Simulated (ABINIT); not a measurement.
Two runs on GeS (Pnma).

It takes space group Pnma (No. 62, orthorhombic). Conventional cell: a = 10.481 Å, b = 3.646 Å, c = 4.299 Å, α = 90.00°, β = 90.00°, γ = 90.00°. Ge has 3 S at 2.44 to 2.45 Å nearest. Nearest to S lie 3 Ge at 2.44 to 2.45 Å. Farther neighbours and most contacts between anions are not listed.

```xyz
8
Lattice="10.4810 0.0000 0.0000 0.0000 3.6460 0.0000 0.0000 0.0000 4.2990" Properties=species:S:1:pos:R:3 pbc="T T T"
Ge    1.2797    0.9115    0.5490
Ge    3.9608    2.7345    2.6985
Ge    6.5202    0.9115    1.6005
Ge    9.2013    2.7345    3.7500
S     8.9036    0.9115    2.1594
S     6.8179    2.7345    0.0099
S     3.6631    0.9115    4.2891
S     1.5774    2.7345    2.1396
```

The cell and positions come from the Crystallography Open Database and are kept as given unless a step says otherwise.

The first (ABINIT, G0W0 on PBE, norm-conserving files, 1×4×2 mesh, 81 bands, screening to 37.6 eV, Godby-Needs plasmon pole) moved the gap on the mesh from 1.13 eV to 1.71 eV.

Question: What gap does the second give (ABINIT, G0W0 on PBE, norm-conserving files, 1×4×2 mesh, 117 bands, screening to 67.5 eV, Godby-Needs plasmon pole)?

1.66 eV, that is −0.04 eV from the first. More bands and a higher cutoff deepen the correlation part, unequally for the two edges.

The 1×4×2 mesh is coarse for this cell, which bears on the long-range parts of exchange and screening.

The many-body steps are scalar-relativistic: spin-orbit coupling is not in them.

Wall times in the study that this comes from, which may hold more runs than are used here (ABINIT, PBE, GeS, 8 atoms, cutoff 56 Ha), all on 4 MPI ranks of Arm Neoverse V2, shared host:

| run | k-mesh | bands | screening cutoff | frequencies | wall time |
| --- | --- | --- | --- | --- | --- |
| SCF | 2×4×4 | – | – | – | 6.3 min |
| states at fixed density | 1×4×2 | 286 | – | – | 9.3 min |
| screening | 1×4×2 | 81 | 1.4 Ha | plasmon pole | 61 s |
| G0W0 self-energy | 1×4×2 | 81 | 1.4 Ha | plasmon pole | 13 s |
| screening | 1×4×2 | 117 | 2.5 Ha | plasmon pole | 2.5 min |
| G0W0 self-energy | 1×4×2 | 117 | 2.5 Ha | plasmon pole | 19 s |

Each time is that of one step. Some steps read the files of earlier runs, which need not all be listed here.

[Paths, hosts, dates, memory and timing lines, banners, echoed tables and standing remarks are left out of the program output.]

[Logs are printed without paths, hosts, clocks, repeated set-up lines and the standing remarks that a program may print on its own settings, such as how far it seeks lower states.]

[Runs of the session that timed out or met a known fault of the program may be left out.]

[Hosts, paths, dates, database ids (printed as entryN), source tags and the programs' standing remarks are cut or masked in the printed files.]

[G0W0 gaps are taken among the corrected bands and points alone; a level outside them can change the order at an edge.]

[Where the unnamed code stands beside ABINIT at settings called matched, ABINIT's density can come from a denser mesh and the files from another edition; pairs whose starting gaps differed by over 0.03 eV were left out, so agreement reads better than it is.]
